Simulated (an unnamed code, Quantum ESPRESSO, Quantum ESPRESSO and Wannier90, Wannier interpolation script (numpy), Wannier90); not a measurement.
**Spin Hall response of ZnAg**

How well does ZnAg turn a charge current into a spin current?

Program: Quantum ESPRESSO and Wannier90. Level of theory: PBE, plane waves, spinors with spin–orbit coupling; Wannier interpolation. Results are calculated unless marked as measured.

## 1. Starting point

It takes space group Cm (No. 8, monoclinic). The conventional cell has a = 4.975 Å, b = 2.873 Å, c = 4.418 Å, α = 90.00°, β = 90.38°, γ = 90.00°. Nearest to Zn lie 6 Ag at 2.75 to 2.77 Å and 6 Zn at 2.87 Å. Ag has 6 Zn at 2.75 to 2.77 Å and 6 Ag at 2.87 Å nearest. Farther neighbours are not listed.

The cell is taken from the Materials Project. The cell comes from a database of computed structures and need not be a phase that has been made.

## 2. Self-consistent run

A spin Hall current needs spin–orbit coupling here, so the states are spinors from the start. The run fixes the density and the energy scale for the windows of the Wannier step.

Contents of scf.in:

```
&control
  calculation = 'scf', prefix = 'w', outdir = './tmp', pseudo_dir = './pseudo'
/
&system
  ibrav = 0, nat = 2, ntyp = 2
  ecutwfc = 57
  occupations = 'smearing', smearing = 'fd', degauss = 0.003675
  nbnd = 55
  noncolin = .true., lspinorb = .true.
/
&electrons
  conv_thr = 1e-09, mixing_beta = 0.4, mixing_mode = 'TF', electron_maxstep = 100
/
CELL_PARAMETERS angstrom
 2.48732606 -1.43633669 0.00000000
 2.48732606 1.43633669 0.00000000
 -0.02903794 0.00000000 4.41755164
ATOMIC_SPECIES
 Zn 1.0 Zn.upf
 Ag 1.0 Ag.upf
ATOMIC_POSITIONS crystal
 Zn 0.33332127 0.33332127 0.24999943
 Ag 0.66667473 0.66667473 0.75000157
K_POINTS automatic
 8 8 5 0 0 0
```

The run is started by

```
$ OMP_NUM_THREADS=1 mpirun -n 2 pw.x -nk 2 -in scf.in > scf.out
```

Log:

```text
[excerpt: banner, timings and solver notes left out]
Program PWSCF v.7.5 starts
     bravais-lattice index     =            0
     lattice parameter (alat)  =       5.4278  a.u.
     unit-cell volume          =     213.0086 (a.u.)^3
     number of atoms/cell      =            2
     number of atomic types    =            2
     number of electrons       =        39.00
     number of Kohn-Sham states=           55
     kinetic-energy cutoff     =      57.0000  Ry
     charge density cutoff     =     228.0000  Ry
     scf convergence threshold =      1.0E-09
     mixing beta               =       0.4000
     number of iterations used =            8  TF        mixing
     Exchange-correlation= PBE
                           (   1   4   3   4   0   0   0)
     Non magnetic calculation with spin-orbit
     celldm(1)=   5.427777  celldm(2)=   0.000000  celldm(3)=   0.000000
     celldm(4)=   0.000000  celldm(5)=   0.000000  celldm(6)=   0.000000
     crystal axes: (cart. coord. in units of alat)
               a(1) = (   0.865983  -0.500073   0.000000 )
               a(2) = (   0.865983   0.500073   0.000000 )
               a(3) = (  -0.010110   0.000000   1.538008 )
     reciprocal axes: (cart. coord. in units 2 pi/alat)
               b(1) = (  0.577378 -0.999855  0.003795 )
               b(2) = (  0.577378  0.999855  0.003795 )
               b(3) = ( -0.000000  0.000000  0.650192 )
     PseudoPot. # 1 for Zn read from file:
     ./pseudo/Zn.upf
     Pseudo is Norm-conserving + core correction, Zval = 20.0
     Generated using ONCVPSP code by D. R. Hamann
     PseudoPot. # 2 for Ag read from file:
     ./pseudo/Ag.upf
     Pseudo is Norm-conserving + core correction, Zval = 19.0
     Generated using ONCVPSP code by D. R. Hamann
     atomic species   valence    mass     pseudopotential
     Zn               20.00     1.00000     Zn( 1.00)
     Ag               19.00     1.00000     Ag( 1.00)
      2 Sym. Ops. (no inversion) found
   Cartesian axes
     site n.     atom                  positions (alat units)
         1        Zn     tau(   1) = (   0.5747740  -0.0000000   0.3845010  )
         2        Ag     tau(   2) = (   1.1470762  -0.0000000   1.1535082  )
     number of k points=    93  Fermi-Dirac smearing, width (Ry)=  0.0037
                       cart. coord. in units 2pi/alat
        k(    1) = (   0.0000000   0.0000000   0.0000000), wk =   0.0031250
        k(    2) = (   0.0000000   0.0000000   0.1300384), wk =   0.0062500
[... cut ...]
   -63.0644 -63.0644 -42.7862 -42.7862 -37.7140 -37.7140 -37.6398 -37.6398
     8.8254   8.8254   9.0305   9.0305   9.3373   9.3373   9.5143   9.5143
     9.9940   9.9940  10.5868  10.5868  10.9933  10.9933  11.6561  11.6561
    12.5744  12.5744  13.5285  13.5285  14.3745  14.3745  16.4203  16.4203
    22.1753  22.1753  22.5339  22.5339  25.3005  25.3005  25.3269  25.3269
    25.5680  25.5680  30.4515  30.4515  33.0726  33.0726  33.9035
          k =-0.5774 0.0000 0.1262 (  1542 PWs)   bands (ev):
  -110.2154-110.2154 -75.7225 -75.7225 -66.1430 -66.1430 -63.0786 -63.0786
   -63.0678 -63.0677 -42.7863 -42.7863 -37.7141 -37.7141 -37.6402 -37.6402
     8.7881   8.8275   8.9479   9.0164   9.2752   9.4929   9.5546   9.5609
     9.9822   9.9983  10.4048  10.4816  10.9103  11.0240  11.8672  11.9751
    12.4959  12.4987  13.5232  13.5304  14.8584  14.8658  16.1361  16.1384
    20.4405  20.5384  21.3588  21.4858  25.7921  25.7966  26.9271  26.9371
    27.8749  27.9317  30.1352  30.1468  32.2393  32.2400  33.3697
          k =-0.5774 0.0000 0.2563 (  1532 PWs)   bands (ev):
  -110.2154-110.2154 -75.7200 -75.7200 -66.1394 -66.1394 -63.0750 -63.0750
   -63.0647 -63.0647 -42.7863 -42.7862 -37.7139 -37.7138 -37.6400 -37.6400
     8.8154   8.8687   8.9751   8.9759   9.2557   9.3589   9.6407   9.6455
     9.9828   9.9906  10.3903  10.4089  10.9019  10.9587  12.2193  12.2444
    12.5349  12.5521  13.5276  13.5322  15.3916  15.4029  16.1599  16.1617
    18.4969  18.5050  20.3163  20.3377  27.0428  27.0448  29.3736  29.3964
    29.7417  29.7613  29.9915  30.0179  31.5132  31.5649  33.6782
     the Fermi energy is    16.9796 ev
!    total energy              =    -727.85543477 Ry
     estimated scf accuracy    <          3.5E-10 Ry
     smearing contrib. (-TS)   =      -0.00078341 Ry
     internal energy E=F+TS    =    -727.85465136 Ry
     The total energy is F=E-TS. E is the sum of the following terms:
     one-electron contribution =    -381.68870814 Ry
     hartree contribution      =     208.29654703 Ry
     xc contribution           =     -91.18943782 Ry
     ewald contribution        =    -463.27305243 Ry
     convergence has been achieved in  12 iterations
     XML data file, charge density, pseudopotentials, collected wavefunctions
     Called by init_run:
     Called by electrons:
     Called by c_bands:
     Called by *egterg:
     Called by h_psi:
                                        0.00s GPU  (    2065 calls)
     General routines
     Parallel routines
=------------------------------------------------------------------------------=
   JOB DONE.
=------------------------------------------------------------------------------=
=------------------------------------------------------------------------------=
   JOB DONE.
=------------------------------------------------------------------------------=
```

Elapsed: 2.8 min, on 2 MPI ranks of Arm Neoverse V2, shared host.

This step gave:

* Fermi energy: 16.98 eV

The run, held to time reversal, converged; its Fermi energy lies at 16.98 eV on this program's zero.

## 3. Reference path

A path that lies mostly off the mesh serves as the test of the interpolation.

Contents of bands.in:

```
&control
  calculation = 'bands', prefix = 'w', outdir = './tmp', pseudo_dir = './pseudo', verbosity = 'low'
/
&system
  ibrav = 0, nat = 2, ntyp = 2
  ecutwfc = 57
  occupations = 'smearing', smearing = 'fd', degauss = 0.003675
  nbnd = 55
  noncolin = .true., lspinorb = .true.
/
&electrons
  conv_thr = 1e-09, mixing_beta = 0.4, mixing_mode = 'TF', electron_maxstep = 100, diago_full_acc = .true.
/
CELL_PARAMETERS angstrom
 2.48732606 -1.43633669 0.00000000
 2.48732606 1.43633669 0.00000000
 -0.02903794 0.00000000 4.41755164
ATOMIC_SPECIES
 Zn 1.0 Zn.upf
 Ag 1.0 Ag.upf
ATOMIC_POSITIONS crystal
 Zn 0.33332127 0.33332127 0.24999943
 Ag 0.66667473 0.66667473 0.75000157
K_POINTS crystal_b
6
 0.00000000 0.00000000 0.00000000 10
 -0.33336924 0.33336924 0.00000000 10
 -0.66663076 -0.33336924 -0.00000000 10
 -0.50000000 -0.50000000 -0.00000000 10
 0.00000000 0.00000000 0.00000000 10
 -0.50000000 -0.50000000 0.50000000 10
```

The run is started by

```
$ OMP_NUM_THREADS=1 mpirun -n 2 pw.x -nk 2 -in bands.in > bands.out
```

Log:

```text
[excerpt: banner, timings and solver notes left out]
[banner, memory and clock lines left out]
     bravais-lattice index     =            0
     lattice parameter (alat)  =       5.4278  a.u.
     unit-cell volume          =     213.0086 (a.u.)^3
     number of atoms/cell      =            2
     number of atomic types    =            2
     number of electrons       =        39.00
     number of Kohn-Sham states=           55
     kinetic-energy cutoff     =      57.0000  Ry
     charge density cutoff     =     228.0000  Ry
     Exchange-correlation= PBE
[...]
-110.2158-110.2158 -75.7188 -75.7188 -66.1380 -66.1380 -63.0743 -63.0743
   -63.0628 -63.0628 -42.7861 -42.7861 -37.7137 -37.7137 -37.6399 -37.6399
     8.8621   8.8621   8.9704   8.9704   9.2847   9.2847   9.6649   9.6649
     9.9834   9.9834  10.3988  10.3988  10.9289  10.9289  12.2361  12.2361
    12.6246  12.6246  13.5312  13.5312  15.2687  15.2687  16.5587  16.5587
    17.9899  17.9899  20.1941  20.1941  27.4522  27.4522  29.4132  29.4132
    29.4945  29.4945  30.2214  30.2214  32.5397  32.5397  33.6904
     XML data file, pseudopotentials, collected wavefunctions
                                        0.00s GPU  (    1131 calls)
                                        0.00s GPU  (    1131 calls)
```

The job ended after 48 s (2 MPI ranks; 95 s of CPU time).

## 4. Non-self-consistent run

This interface needs every point of a uniform mesh, without symmetry, and many empty states for the outer window.

Contents of nscf.in:

```
&control
  calculation = 'nscf', prefix = 'w', outdir = './tmp', pseudo_dir = './pseudo', verbosity = 'low'
/
&system
  ibrav = 0, nat = 2, ntyp = 2
  ecutwfc = 57
  occupations = 'smearing', smearing = 'fd', degauss = 0.003675
  nbnd = 90
  noncolin = .true., lspinorb = .true.
  nosym = .true., noinv = .true.
/
&electrons
  conv_thr = 1e-09, mixing_beta = 0.4, mixing_mode = 'TF', electron_maxstep = 100, diago_full_acc = .true.
/
CELL_PARAMETERS angstrom
 2.48732606 -1.43633669 0.00000000
 2.48732606 1.43633669 0.00000000
 -0.02903794 0.00000000 4.41755164
ATOMIC_SPECIES
 Zn 1.0 Zn.upf
 Ag 1.0 Ag.upf
ATOMIC_POSITIONS crystal
 Zn 0.33332127 0.33332127 0.24999943
 Ag 0.66667473 0.66667473 0.75000157
K_POINTS crystal
108
 0.0000000000 0.0000000000 0.0000000000 0.00925926
 0.0000000000 0.0000000000 0.3333333333 0.00925926
 0.0000000000 0.0000000000 0.6666666667 0.00925926
 ... (the rest of the uniform mesh)
```

The run is started by

```
$ OMP_NUM_THREADS=1 mpirun -n 2 pw.x -nk 2 -in nscf.in > nscf.out
```

Log:

```text
[excerpt: banner, timings and solver notes left out]
[banner, memory and clock lines left out]
     bravais-lattice index     =            0
     lattice parameter (alat)  =       5.4278  a.u.
     unit-cell volume          =     213.0086 (a.u.)^3
     number of atoms/cell      =            2
     number of atomic types    =            2
     number of electrons       =        39.00
     number of Kohn-Sham states=           90
     kinetic-energy cutoff     =      57.0000  Ry
     charge density cutoff     =     228.0000  Ry
[...]
Check: negative core charge=   -0.000061
     The potential is recalculated from file :
     ./tmp/w.save/charge-density
     Starting wfcs are   40 randomized atomic wfcs +   50 random wfcs
     Band Structure Calculation
     End of band structure calculation
     Number of k-points >= 100: set verbosity='high' to print the bands.
     the Fermi energy is    17.3083 ev
     (compare with:    16.9796 eV, computed in scf)
     XML data file, pseudopotentials, collected wavefunctions
                                        0.00s GPU  (    1814 calls)
                                        0.00s GPU  (    1814 calls)
```

Run time: 3.2 min. Hardware: 2 MPI ranks.

## 5. Overlaps, projections and spin matrices

Overlaps between neighbouring points give spreads and the position operator; the spin matrices serve the spin current.

Contents of pw2wan.in:

```
&inputpp
  outdir = './tmp', prefix = 'w', seedname = 'w'
  write_mmn = .true., write_amn = .true., write_spn = .true., spn_formatted = .true.
/
```

The run is started by

```
$ OMP_NUM_THREADS=1 mpirun -n 2 pw2wannier90.x -in pw2wan.in > pw2wannier90.out
```

Log:

```text
[excerpt: banner, timings and solver notes left out]
[banner, memory and clock lines left out]
     Reading nscf_save data
     ./tmp/w.save/
     IMPORTANT: XC functional enforced from input :
     Exchange-correlation= PBE
                           (   1   4   3   4   0   0   0)
     Any further DFT definition will be discarded
     Please, verify this is what you really want
     Check: negative core charge=   -0.000061
     Reading collected, re-writing distributed wavefunctions
      Spin CASE ( non-collinear )
  Wannier mode is: standalone
  -----------------
[...]
0.574772   -0.000000    0.384502  0  1  1    1.000000
[... cut ...]
  *** Compute  A projections
  Number of local k points =      108
  AMN calculated
  ---------------
  *** Compute  M
  ---------------
  Number of local k points =      108
  MMN calculated
  ------------------
  *** Compute  Spin
  ------------------
  Number of local k points =      108
  SPIN calculated
  *** Orbital terms are not computed
  *** SHC terms are not computed
  ----------------
  *** Write bands
  ----------------
  *** Plot info is not printed
  *** Parity info is not printed
  ------------
  *** Stop pp
  ------------
     Internal routines:
     Internal routines:
```

Run time: 54 s. Hardware: 2 MPI ranks; 1.8 min of CPU time.

## 6. Wannier90

The subspace is chosen for smoothness across the zone with the frozen states kept; with no localisation steps the functions are the projections of the trial orbitals on that subspace.

Contents of w.win:

```
num_wann = 36
num_bands = 74
exclude_bands = 1-16
dis_win_max = 55.98
dis_froz_max = 19.98
dis_num_iter = 100
dis_conv_tol = 1e-7
dis_mix_ratio = 0.8
num_iter = 0
conv_tol = 1e-6
conv_window = 4
num_print_cycles = 50
guiding_centres = true
spinors = true
spn_formatted = true
write_u_matrices = true
begin projections
f=0.333321,0.333321,0.249999:s;p;d
f=0.666675,0.666675,0.750002:s;p;d
end projections
begin unit_cell_cart
ang
 2.48732606 -1.43633669 0.00000000
 2.48732606 1.43633669 0.00000000
 -0.02903794 0.00000000 4.41755164
end unit_cell_cart
begin atoms_frac
Zn 0.33332127 0.33332127 0.24999943
Ag 0.66667473 0.66667473 0.75000157
end atoms_frac
mp_grid = 6 6 3
begin kpoints
 0.0000000000 0.0000000000 0.0000000000
 0.0000000000 0.0000000000 0.3333333333
 0.0000000000 0.0000000000 0.6666666667
 ... (the rest of the uniform mesh)
end kpoints
```

The run is started by

```
$ OMP_NUM_THREADS=1 mpirun -n 2 wannier90.x w > wannier90.out
```

Log:

```text
[excerpt: banners, tables of k-points and intermediate centres left out]
                                    SYSTEM
                                    ------
                              Lattice Vectors (Ang)
                    a_1     2.487326  -1.436337   0.000000
                    a_2     2.487326   1.436337   0.000000
                    a_3    -0.029038   0.000000   4.417552
                   Unit Cell Volume:      31.56462  (Ang^3)
                        Reciprocal-Space Vectors (Ang^-1)
                    b_1     1.263040  -2.187226   0.008302
                    b_2     1.263040   2.187226   0.008302
                    b_3    -0.000000   0.000000   1.422323
 *----------------------------------------------------------------------------*
 |   Site       Fractional Coordinate          Cartesian Coordinate (Ang)     |
 +----------------------------------------------------------------------------+
 | zn   1   0.33332   0.33332   0.25000   |    1.65090   0.00000   1.10439    |
 | ag   1   0.66667   0.66667   0.75000   |    3.29470  -0.00000   3.31317    |
 *----------------------------------------------------------------------------*
                                ------------
                                K-POINT GRID
[... cut ...]
  WF centre and spread   18  (  1.656529, -0.000000,  1.104554 )     0.45909166
  WF centre and spread   19  (  3.294633, -0.000000,  3.313131 )     2.05160029
  WF centre and spread   20  (  3.294633,  0.000000,  3.313131 )     2.05160029
  WF centre and spread   21  (  3.294345,  0.000000,  3.313677 )     2.11421274
  WF centre and spread   22  (  3.294345,  0.000000,  3.313677 )     2.11421274
  WF centre and spread   23  (  3.299432,  0.000000,  3.319295 )     2.01656043
  WF centre and spread   24  (  3.299432,  0.000000,  3.319295 )     2.01656043
  WF centre and spread   25  (  3.291724, -0.000000,  3.306585 )     2.01639252
  WF centre and spread   26  (  3.291724,  0.000000,  3.306585 )     2.01639252
  WF centre and spread   27  (  3.294706,  0.000000,  3.313188 )     0.65808380
  WF centre and spread   28  (  3.294706, -0.000000,  3.313188 )     0.65808380
  WF centre and spread   29  (  3.295692, -0.000000,  3.313448 )     0.66684475
  WF centre and spread   30  (  3.295692, -0.000000,  3.313448 )     0.66684475
  WF centre and spread   31  (  3.293703, -0.000000,  3.312894 )     0.66689548
  WF centre and spread   32  (  3.293703,  0.000000,  3.312894 )     0.66689548
  WF centre and spread   33  (  3.295946, -0.000000,  3.313165 )     0.66199478
  WF centre and spread   34  (  3.295946,  0.000000,  3.313165 )     0.66199478
  WF centre and spread   35  (  3.293454,  0.000000,  3.313175 )     0.66198254
  WF centre and spread   36  (  3.293454,  0.000000,  3.313175 )     0.66198254
  Sum of centres and spreads ( 89.017826,  0.000000, 79.516751 )    40.96238187
         Spreads (Ang^2)       Omega I      =    22.646320925
        ================       Omega D      =     0.011160612
                               Omega OD     =    18.304900275
    Final Spread (Ang^2)       Omega Total  =    40.962381813
 Writing checkpoint file w.chk... done
 *---------------------------------------------------------------------------*
 |                               PLOTTING                                    |
 *---------------------------------------------------------------------------*
 *===========================================================================*
 *===========================================================================*
 All done: wannier90 exiting
```

Wannier90's subspace iteration was stopped at its cap, which is common practice; the check of the interpolation is the first test of the model.

Numbers from this step:

* gauge-invariant spread: 22.65 Å²
* diagonal spread: 0.01116 Å²
* off-diagonal spread: 18.30 Å²
* total spread: 40.96 Å²

(Continued in part 2 of 2.)

[Logs and program files are shortened in this print: banners, set-up blocks, solver, clock and traceback lines can be left out without a mark of their own.]

[Logs are printed without paths, hosts, clocks, repeated set-up lines and the standing remarks that a program may print on its own settings, such as how far it seeks lower states.]

[Hosts, paths, dates, database ids (printed as entryN), source tags and the programs' standing remarks are cut or masked in the printed files.]

[Where a cell is said to come from a database of computed structures, the database is the Materials Project.]

[Lattice constants of own cells that a recipe calls measured were typed without a cited source.]
